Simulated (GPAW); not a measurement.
Consider NaF (Villiaumite, Fm-3m).

```cif
data_structure
_symmetry_space_group_name_H-M 'P 1'
_symmetry_Int_Tables_number 1
_cell_length_a 3.2810
_cell_length_b 3.2810
_cell_length_c 3.2810
_cell_angle_alpha 60.000
_cell_angle_beta 60.000
_cell_angle_gamma 60.000
_cell_volume 24.97
loop_
_atom_site_label
_atom_site_type_symbol
_atom_site_fract_x
_atom_site_fract_y
_atom_site_fract_z
_atom_site_occupancy
Na1 Na 0.00000 0.00000 0.00000 1
F2 F 0.50000 0.50000 0.50000 1
```

Absorber: atom 2, with 6 Na at 2.32 Å (octahedral, site symmetry m-3m). Method: GPAW, PBE, full core hole (charged cell), 16-atom cell with 6.6 Å between holes, 4×4×4 k points, dipole transitions, Gaussian full width 0.9 eV up to 4 eV, rising linearly to 3.5 eV at 25 eV.

Q: What does the F K edge look like?

Main maxima up to 24 eV above the zero (height): 4.3 eV (2.37), 5.9 eV (1.96), 13.0 eV (1.70) and 21.3 eV (1.46). A K edge sees empty p states on the absorber. The total-energy difference plus the lowest empty eigenvalue puts the zero at 694.84 eV. One term is added: -9.97 eV, since the hole is spin-paired here and a spin-polarised one costs that much less in the free atom (computed apart). The photon energy is then 684.87 eV. The functional and the charged cell's background leave an error of a few eV in such absolute values.

The F K spectrum (energy from the lowest empty level; intensity scaled to a mean of 1 over the first 20 eV):

```
E (eV)  intensity
  -2.0       0.00
  -1.5       0.00
  -1.0       0.00
  -0.5       0.00
   0.0       0.01
   0.5       0.04
   1.0       0.08
   1.5       0.13
   2.0       0.23
   2.5       0.72
   3.0       1.35
   3.5       1.78
   4.0       2.21
   4.5       2.32
   5.0       1.89
   5.5       1.88
   6.0       1.96
   6.5       1.82
   7.0       1.51
   7.5       1.07
   8.0       0.60
   8.5       0.34
   9.0       0.27
   9.5       0.27
  10.0       0.32
  10.5       0.45
  11.0       0.68
  11.5       0.99
  12.0       1.32
  12.5       1.59
  13.0       1.70
  13.5       1.54
  14.0       1.20
  14.5       0.87
  15.0       0.66
  15.5       0.57
  16.0       0.56
  16.5       0.60
  17.0       0.68
  17.5       0.78
  18.0       0.90
  18.5       1.02
  19.0       1.14
  19.5       1.24
  20.0       1.33
  20.5       1.40
  21.0       1.45
  21.5       1.46
  22.0       1.39
  22.5       1.26
  23.0       1.09
  23.5       0.91
  24.0       0.76
  24.5       0.66
  25.0       0.62
  25.5       0.63
  26.0       0.66
  26.5       0.70
  27.0       0.72
  27.5       0.72
  28.0       0.69
  28.5       0.63
  29.0       0.57
  29.5       0.51
  30.0       0.46
  30.5       0.45
  31.0       0.45
  31.5       0.48
  32.0       0.53
```

The mesh is coarse (0.29 Å⁻¹ between points), so small maxima may be mesh ripples. Lifetime broadening is put in by hand, and intensities beyond about 20 eV depend on it and on the partial waves. The structure is a published determination, not relaxed.

Wall times of the underlying runs (GPAW, PBE, NaF, cutoff 500 eV), all on 4 MPI ranks of Arm Neoverse V2, shared host:

| run | atoms | k-mesh | spectrum's k-mesh | empty bands | core hole | wall time |
| --- | --- | --- | --- | --- | --- | --- |
| SCF | 2 | 9×9×9 | – | – | – | 3.5 s |
| core-level spectrum | 16 | 4×4×4 | 4×4×4 | 122 | FCH | 73 s |

[Banner, clock and machine lines of the logs are left out without a mark of their own.]

[Logs are printed without paths, hosts, clocks, repeated set-up lines and the standing remarks that a program may print on its own settings, such as how far it seeks lower states.]

[Hosts, paths, dates, database ids (printed as entryN), source tags and the programs' standing remarks are cut or masked in the printed files.]

[Lists of maxima count a maximum above −3 eV only where it reaches 4 % of the highest in the window and stands out from its surroundings by 2 % of it (1.5 % where it reaches 55 %); shoulders and weaker maxima are passed over, and of the rest the first, up to two pre-edge ones and the few strongest are named.]
